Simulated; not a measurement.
# Te (P3_121, 3 atoms in the cell): free strain along c against strain, fitted and tested on a withheld row

The database entry behind the starting cell differs from later determinations by our own check (inner coordinate of an old entry), so it need not match the best structure at ambient conditions.

System: Te (P3_121, 3 atoms in the cell), 3 Te in the cell. From the study “Te (P3_121, 3 atoms in the cell) under biaxial strain in the (0001) plane, that of a and b”.

Method: DFT PBEsol, scalar-relativistic, plane waves, PAW; PAW set soft_1. Settings shared by all rows: cutoff 420 eV. 1 further member of the series met a limit of time or did not converge and is missing. Spin-orbit coupling is left out, which can matter for the heavy elements here. The PAW files were made for PBE; the program adapts parts of them to the functional of the run, but their partial waves stay those of PBE, an approximation that was not tested in this session. Only the zone centre was solved, so an instability at another wavevector cannot show here.

Stress is positive in compression; energies are extrapolated to zero smearing, and E0 is that at rest; the edges not held and the atoms are relaxed in each cell; all runs use 12×12×8 k points and Methfessel-Paxton smearing of 0.2 eV.

Results; the value marked ? is withheld:

```tsv
strain (%)	free strain along c (%)
-4	3.016
-3	2.233
-1	0.744
0	0.000
1	-0.745
2	-1.523
3	?
4	-2.948
```

Q: What free strain along c should the row at strain = 3 % hold? Fit a suitable law to the other rows.

**Law.** A free edge answers a strain in proportion at first, so a cubic holds the ratio and its change. In symbols, y = c0 + c1 x + c2 x² + c3 x³, both in %, with free strain along c in %.

**Fit.** Least squares on 7 rows gives c0 = -0.010822, c1 = -0.75039, c2 = 0.002318 and c3 = 3.4638e-4.

```tsv
strain (%)	computed	fit	computed − fit
-4	3.016	3.0057	0.0103
-3	2.233	2.2519	-0.0189
-1	0.744	0.7415	0.0025
0	0.000	-0.0108	0.0108
1	-0.745	-0.7585	0.0135
2	-1.523	-1.4996	-0.0234
4	-2.948	-2.9531	0.0051
```

At zero strain the ratio is −c1 = 0.75, the biaxial relaxation ratio of this plane.

**Prediction.** At strain = 3 % the law predicts -2.2318 %. The computed value is -2.223 %, 0.0088 above the prediction (0.4 % of it). The row lies between fitted rows, so this is an interpolation. The miss is smaller than the rms residual of the fit, 0.0139.

Wall times in the study that this comes from, which may hold more runs than are used here (PBEsol, Te, 3 atoms, cutoff 420 eV), all on 4 threads of Intel Xeon at 2.50GHz (Skylake/Cascade Lake), shared host:

| run | k-mesh | runs | wall time |
| --- | --- | --- | --- |
| cell relaxation | 9×9×6 | 1 | 58 s |
| cell relaxation | 12×12×8 | 9 | 41 s to 1.8 min each |
| DFPT phonons | 12×12×8 | 8 | 2.8 to 3.9 min each |

[Logs are printed without paths, hosts, clocks, repeated set-up lines and the standing remarks that a program may print on its own settings, such as how far it seeks lower states.]

[Hosts, paths, dates, database ids (printed as entryN), source tags and the programs' standing remarks are cut or masked in the printed files.]
